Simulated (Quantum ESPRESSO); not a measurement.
# Carriers in TiO2, part 6 of 7

Aim: where do the bands of TiO2 have their extrema, how heavy are electrons and holes, and what Seebeck coefficient follows?

Quantum ESPRESSO 7.5; DFT PBEsol, scalar-relativistic, plane waves, GBRV ultrasoft pseudopotentials.

So far, gap on the ground-state mesh (eV): step 2 (a first look on a coarse mesh) 1.40; step 3 (relaxing the structure) 1.45. The relaxed cell has a = 4.846 Å (conventional setting).

### 7. Effective masses

Central differences along 13 directions give the curvature at each extremum. Two step lengths are used, which the caption names.

Contents of bands.in:

```
 &control
  verbosity = 'high'
    calculation='bands',
    prefix='x',
    outdir='./tmp',
    pseudo_dir='./pseudo',
 /
 &system
  nbnd = 66
    ibrav=0,
    nat=12,
    ntyp=2,
    ecutwfc=45.0,
    ecutrho=270.0,
    occupations='fixed',
 /
 &electrons
  diago_full_acc = .true.
  diago_thr_init = 1.0d-9
    conv_thr=1.0d-12,
    mixing_beta=0.7,
    electron_maxstep=100,
 /
ATOMIC_SPECIES
 Ti     47.8670  Ti.upf
 O      15.9990  O.upf
CELL_PARAMETERS angstrom
     4.845783554    0.000000000    0.000000000
     0.000000000    4.845783554    0.000000000
     0.000000000    0.000000000    4.845783554
ATOMIC_POSITIONS crystal
 Ti     0.500000000   0.500000000   0.000000000
 Ti     0.500000000   0.000000000   0.500000000
 Ti     0.000000000   0.500000000   0.500000000
 Ti     0.000000000   0.000000000   0.000000000
 O      0.159181782   0.840818218   0.340818218
 O      0.840818218   0.340818218   0.159181782
 O      0.340818218   0.159181782   0.840818218
 O      0.659181782   0.659181782   0.659181782
 O      0.840818218   0.159181782   0.659181782
 O      0.159181782   0.659181782   0.840818218
 O      0.659181782   0.840818218   0.159181782
 O      0.340818218   0.340818218   0.340818218
K_POINTS crystal
 159
  -0.500000000 -0.500000000 -0.500000000 1
  -0.469150784 -0.500000000 -0.500000000 1
  -0.500000000 -0.469150784 -0.500000000 1
  -0.500000000 -0.500000000 -0.469150784 1
  -0.478186310 -0.478186310 -0.500000000 1
  -0.478186310 -0.521813690 -0.500000000 1
  -0.478186310 -0.500000000 -0.478186310 1
  -0.478186310 -0.500000000 -0.521813690 1
      [... 151 more points cut here ...]
```

Launch:

```console
$ OMP_NUM_THREADS=1 mpirun -n 4 pw.x -nk 4 -in bands.in > bands.out
```

What it wrote:

```text
[banner, memory and clock lines left out]
Program PWSCF v.7.5

     Atomic positions and unit cell read from directory:
     ./tmp/x.save/

     Message from routine setup:
     using ibrav=0 with symmetry is DISCOURAGED, use correct ibrav instead

     G-vector sticks info

     bravais-lattice index     =            0
     lattice parameter (alat)  =       9.1572  a.u.
     unit-cell volume          =     767.8717 (a.u.)^3
     number of atoms/cell      =           12
     number of atomic types    =            2
     number of electrons       =        96.00
     number of Kohn-Sham states=           66
     kinetic-energy cutoff     =      45.0000  Ry
     charge density cutoff     =     270.0000  Ry
     Exchange-correlation= SLA  PW   PSX  PSC
                           (   1   4  10   8   0   0   0)

     celldm(1)=   9.157204  celldm(2)=   0.000000  celldm(3)=   0.000000
     celldm(4)=   0.000000  celldm(5)=   0.000000  celldm(6)=   0.000000

     crystal axes: (cart. coord. in units of alat)
               a(1) = (   1.000000   0.000000   0.000000 )
               a(2) = (   0.000000   1.000000   0.000000 )
               a(3) = (   0.000000   0.000000   1.000000 )

     reciprocal axes: (cart. coord. in units 2 pi/alat)
               b(1) = (  1.000000  0.000000  0.000000 )
               b(2) = (  0.000000  1.000000  0.000000 )
               b(3) = (  0.000000  0.000000  1.000000 )

     PseudoPot. # 1 for Ti read from file:
     ./pseudo/Ti.upf
     Pseudo is Ultrasoft + core correction, Zval = 12.0
     Using radial grid of  851 points,  6 beta functions with:
                l(1) =   0
                l(2) =   0
                l(3) =   1
                l(4) =   1
                l(5) =   2
                l(6) =   2
     Q(r) pseudized with  6 coefficients,  rinner =    1.000   1.000   1.000
                                                       1.000   1.000

     PseudoPot. # 2 for O  read from file:
     ./pseudo/O.upf
     Pseudo is Ultrasoft + core correction, Zval =  6.0
     Using radial grid of  737 points,  5 beta functions with:
                l(1) =   0
                l(2) =   0
                l(3) =   1
                l(4) =   1
                l(5) =   2
     Q(r) pseudized with  8 coefficients,  rinner =    0.900   0.900   0.900
                                                       0.900   0.900

     atomic species   valence    mass     pseudopotential
     Ti               12.00    47.86700     Ti( 1.00)
     O                 6.00    15.99900     O ( 1.00)

     24 Sym. Ops., with inversion, found (18 have fractional translation)

   Cartesian axes

     site n.     atom                  positions (alat units)
         1        Ti     tau(   1) = (   0.5000000   0.5000000   0.0000000  )
         2        Ti     tau(   2) = (   0.5000000   0.0000000   0.5000000  )
         3        Ti     tau(   3) = (   0.0000000   0.5000000   0.5000000  )
         4        Ti     tau(   4) = (   0.0000000   0.0000000   0.0000000  )
         5        O      tau(   5) = (   0.1591818   0.8408182   0.3408182  )
         6        O      tau(   6) = (   0.8408182   0.3408182   0.1591818  )
         7        O      tau(   7) = (   0.3408182   0.1591818   0.8408182  )
         8        O      tau(   8) = (   0.6591818   0.6591818   0.6591818  )
         9        O      tau(   9) = (   0.8408182   0.1591818   0.6591818  )
        10        O      tau(  10) = (   0.1591818   0.6591818   0.8408182  )
        11        O      tau(  11) = (   0.6591818   0.8408182   0.1591818  )
        12        O      tau(  12) = (   0.3408182   0.3408182   0.3408182  )

   Crystallographic axes

     site n.     atom                  positions (cryst. coord.)
         1        Ti     tau(   1) = (  0.5000000  0.5000000  0.0000000  )
         2        Ti     tau(   2) = (  0.5000000  0.0000000  0.5000000  )
         3        Ti     tau(   3) = (  0.0000000  0.5000000  0.5000000  )
         4        Ti     tau(   4) = (  0.0000000  0.0000000  0.0000000  )
         5        O      tau(   5) = (  0.1591818  0.8408182  0.3408182  )
         6        O      tau(   6) = (  0.8408182  0.3408182  0.1591818  )
         7        O      tau(   7) = (  0.3408182  0.1591818  0.8408182  )
         8        O      tau(   8) = (  0.6591818  0.6591818  0.6591818  )
         9        O      tau(   9) = (  0.8408182  0.1591818  0.6591818  )
        10        O      tau(  10) = (  0.1591818  0.6591818  0.8408182  )
        11        O      tau(  11) = (  0.6591818  0.8408182  0.1591818  )
        12        O      tau(  12) = (  0.3408182  0.3408182  0.3408182  )

     number of k points=   159
                       cart. coord. in units 2pi/alat
        k(    1) = (  -0.5000000  -0.5000000  -0.5000000), wk =   0.0125786
        k(    2) = (  -0.4691508  -0.5000000  -0.5000000), wk =   0.0125786
        k(    3) = (  -0.5000000  -0.4691508  -0.5000000), wk =   0.0125786
        k(    4) = (  -0.5000000  -0.5000000  -0.4691508), wk =   0.0125786
        k(    5) = (  -0.4781863  -0.4781863  -0.5000000), wk =   0.0125786
        k(    6) = (  -0.4781863  -0.5218137  -0.5000000), wk =   0.0125786
        [...]

                       cryst. coord.
        k(    1) = (  -0.5000000  -0.5000000  -0.5000000), wk =   0.0125786
        k(    2) = (  -0.4691508  -0.5000000  -0.5000000), wk =   0.0125786
        k(    3) = (  -0.5000000  -0.4691508  -0.5000000), wk =   0.0125786
        k(    4) = (  -0.5000000  -0.5000000  -0.4691508), wk =   0.0125786
        k(    5) = (  -0.4781863  -0.4781863  -0.5000000), wk =   0.0125786
        k(    6) = (  -0.4781863  -0.5218137  -0.5000000), wk =   0.0125786
        [...]

     Dense  grid:    57555 G-vectors     FFT dimensions: (  48,  48,  48)

     Smooth grid:    31439 G-vectors     FFT dimensions: (  40,  40,  40)

     Dynamical RAM for                 wfc:       3.94 MB

     Dynamical RAM for     wfc (w. buffer):       3.94 MB

     Dynamical RAM for           str. fact:       1.76 MB

     Dynamical RAM for           local pot:       0.00 MB

     Dynamical RAM for          nlocal pot:      10.51 MB

     Dynamical RAM for                qrad:       2.64 MB

     Dynamical RAM for          rho,v,vnew:       5.17 MB

     Dynamical RAM for           G-vectors:       3.53 MB

     Dynamical RAM for          h,s,v(r/c):       0.80 MB

     Dynamical RAM for          <psi|beta>:       0.18 MB

     Dynamical RAM for                 psi:       7.88 MB

     Dynamical RAM for                hpsi:       7.88 MB

     Dynamical RAM for                spsi:       7.88 MB

     Dynamical RAM for      wfcinit/wfcrot:       7.98 MB

     Dynamical RAM for           addusdens:      43.25 MB

     Check: negative core charge=   -0.000006

     The potential is recalculated from file :
     ./tmp/x.save/charge-density

     negative rho (up, down):  5.766E-03 0.000E+00
     Starting wfcs are   72 randomized atomic wfcs

     Band Structure Calculation
     Davidson diagonalization with overlap

     Computing kpt #:     1  of    40 on this pool

     Computing kpt #:     2  of    40 on this pool

     Computing kpt #:     3  of    40 on this pool

     Computing kpt #:     4  of    40 on this pool

     Computing kpt #:     5  of    40 on this pool

     Computing kpt #:     6  of    40 on this pool

     Computing kpt #:     7  of    40 on this pool

     Computing kpt #:     8  of    40 on this pool

     Computing kpt #:     9  of    40 on this pool

     Computing kpt #:    10  of    40 on this pool

     Computing kpt #:    11  of    40 on this pool

     Computing kpt #:    12  of    40 on this pool

     Computing kpt #:    13  of    40 on this pool

     Computing kpt #:    14  of    40 on this pool

     Computing kpt #:    15  of    40 on this pool

     Computing kpt #:    16  of    40 on this pool

[...]
Computing kpt #:    33  of    40 on this pool

     Computing kpt #:    34  of    40 on this pool

     Computing kpt #:    35  of    40 on this pool

     Computing kpt #:    36  of    40 on this pool

     Computing kpt #:    37  of    40 on this pool

     Computing kpt #:    38  of    40 on this pool

     Computing kpt #:    39  of    40 on this pool

     Computing kpt #:    40  of    40 on this pool

     ethr =  1.00E-09,  avg # of iterations = 29.5

     End of band structure calculation

          k =-0.5000-0.5000-0.5000 (  3912 PWs)   bands (ev):

   -46.0474 -46.0474 -46.0474 -46.0474 -22.5625 -22.5625 -22.5625 -22.5625
   -22.3696 -22.3696 -22.3696 -22.3696 -22.3015 -22.3015 -22.3015 -22.3015
    -6.3454  -6.3454  -6.3454  -6.3454  -5.7328  -5.7328  -5.7328  -5.7328
     5.5521   5.5521   5.5521   5.5521   6.4678   6.4678   6.4678   6.4678
     7.6171   7.6171   7.6171   7.6171   8.7253   8.7253   8.7253   8.7253
     9.2830   9.2830   9.2830   9.2830   9.5137   9.5137   9.5137   9.5137
    12.3160  12.3160  12.3160  12.3160  13.0016  13.0016  13.0016  13.0016
    14.5727  14.5727  14.5727  14.5727  15.7439  15.7439  15.7439  15.7439
    17.5286  17.5286

          k =-0.4692-0.5000-0.5000 (  3912 PWs)   bands (ev):

   -46.0474 -46.0474 -46.0474 -46.0474 -22.5621 -22.5621 -22.5621 -22.5621
   -22.3698 -22.3698 -22.3698 -22.3698 -22.3018 -22.3018 -22.3018 -22.3018
    -6.3457  -6.3457  -6.3457  -6.3457  -5.7325  -5.7325  -5.7325  -5.7325
     5.5550   5.5550   5.5550   5.5550   6.4639   6.4639   6.4639   6.4639
     7.6208   7.6208   7.6208   7.6208   8.7143   8.7143   8.7143   8.7143
     9.2771   9.2771   9.2771   9.2771   9.5236   9.5236   9.5236   9.5236
    12.3241  12.3241  12.3241  12.3241  13.0035  13.0035  13.0035  13.0035
    14.5707  14.5707  14.5707  14.5707  15.7456  15.7456  15.7456  15.7456
    17.5235  17.5235

          k =-0.5000-0.4692-0.5000 (  3912 PWs)   bands (ev):

[...]
17.5235  17.5235

          k =-0.5000-0.5000-0.4692 (  3912 PWs)   bands (ev):

[...]
17.5235  17.5235

     [... levels at further points cut ...]
          k = 0.0134-0.0134-0.0134 (  3890 PWs)   bands (ev):

   -46.0684 -46.0405 -46.0405 -46.0405 -22.5498 -22.5498 -22.5498 -22.4958
   -22.4015 -22.4015 -22.4015 -22.3404 -22.3404 -22.2942 -22.2939 -22.2939
    -7.7477  -6.2020  -6.2011  -6.2011  -5.6304  -5.6304  -5.6292  -4.7204
     4.9222   4.9222   4.9226   5.7860   5.7860   5.7882   7.0223   7.0223
     7.0371   7.1283   7.1283   7.6600   7.6600   8.6445   8.6483   8.6483
     8.8920   9.9147   9.9222   9.9222  10.2884  10.8629  10.8629  10.8635
    12.6457  12.6457  12.6512  12.9255  12.9255  13.1531  13.1536  13.1536
    13.2911  14.4305  14.4305  14.4328  15.2946  15.2968  15.2968  17.3836
    17.3836  17.5593

     XML data file, pseudopotentials, collected wavefunctions
```

The job ended after 2.2 min (4 MPI ranks of Arm Neoverse V1, shared host; peak memory 0.1 GiB).

Numbers from this step:

- gap: 1.448 eV
- least direct gap at the extrema: 1.776 eV

Principal masses from central differences at 0.008 and 0.03 1/Å; none where several bands meet, where no mass tensor could be fitted or where the gap at the point is too small for a parabola; 0.04 and 0.08 1/Å away from Γ, extrapolated to zero step, since the plane-wave count jumps with k. Band extrema:

| band | point | k1 | k2 | k3 | valleys in the zone | degeneracy | E - E_VBM (eV) | direct gap there (eV) | m1 (m_e) | m2 (m_e) | m3 (m_e) | DOS mass of one valley (m_e) | conductivity mass (m_e) | non-parabolicity (1/eV) |
| --- | --- | --- | --- | --- | --- | --- | --- | --- | --- | --- | --- | --- | --- | --- |
| conduction | R | -0.5 | -0.5 | -0.5 | 1 | 4 | 1.448 | 2.802 | - | - | - | - | - | - |
| conduction | Γ | 0 | 0 | 0 | 1 | 3 | 1.776 | 1.776 | - | - | - | - | - | - |
| valence | Γ | 0 | 0 | 0 | 1 | 3 | 0 | 1.776 | - | - | - | - | - | - |

Cartesian directions of the cell. Directional masses, by row:

```
      band  point  branch from the edge  offset from the edge (eV)  m along 100 (m_e)  m along 010 (m_e)  m along 001 (m_e)  m along 110 (m_e)  m along 101 (m_e)  m along 011 (m_e)  m along 111 (m_e)
conduction      R                     1                          0              0.753              0.753              0.753               1.29               1.29               1.29               1.45
conduction      R                     2                          0              0.753              0.753              0.753               1.29               1.29               1.29               1.45
conduction      R                     3                          0              0.753              0.753              0.753              0.532              0.532              0.532              0.509
conduction      Γ                     1                          0               1.02               1.02               1.02               3.77               3.77               3.77               1.76
conduction      Γ                     2                          0              0.914              0.914              0.914               0.85               0.85               0.85               1.76
conduction      Γ                     3                          0               0.79               0.79               0.79              0.525              0.525              0.525              0.453
   valence      Γ                     1                          0               1.43               1.43               1.43               1.39               1.39               1.39              0.819
   valence      Γ                     2                          0               1.36               1.36               1.36              0.641              0.641              0.641               0.71
   valence      Γ                     3                          0              0.382              0.382              0.382              0.568              0.568              0.568               0.71
```

Band alignment, in eV, zero at the valence-band maximum:

|  | energy (eV) |
| --- | --- |
| conduction R | 1.45 |
| conduction R | 1.45 |
| conduction R | 1.45 |
| conduction Γ | 1.78 |
| conduction Γ | 1.78 |
| conduction Γ | 1.78 |
| valence Γ | 0.00 |
| valence Γ | 0.00 |
| valence Γ | 0.00 |

The refined gap is 1.448 eV, within a few meV of the value on the ground-state mesh. The valence top is threefold here, which spin–orbit coupling would split.

(Part 6 of 7 ends here.)

[Launcher and loader lines and one remark on files are left out of these logs.]

[Logs are printed without paths, hosts, clocks, repeated set-up lines and the standing remarks that a program may print on its own settings, such as how far it seeks lower states.]

[Hosts, paths, dates, database ids (printed as entryN), source tags and the programs' standing remarks are cut or masked in the printed files.]
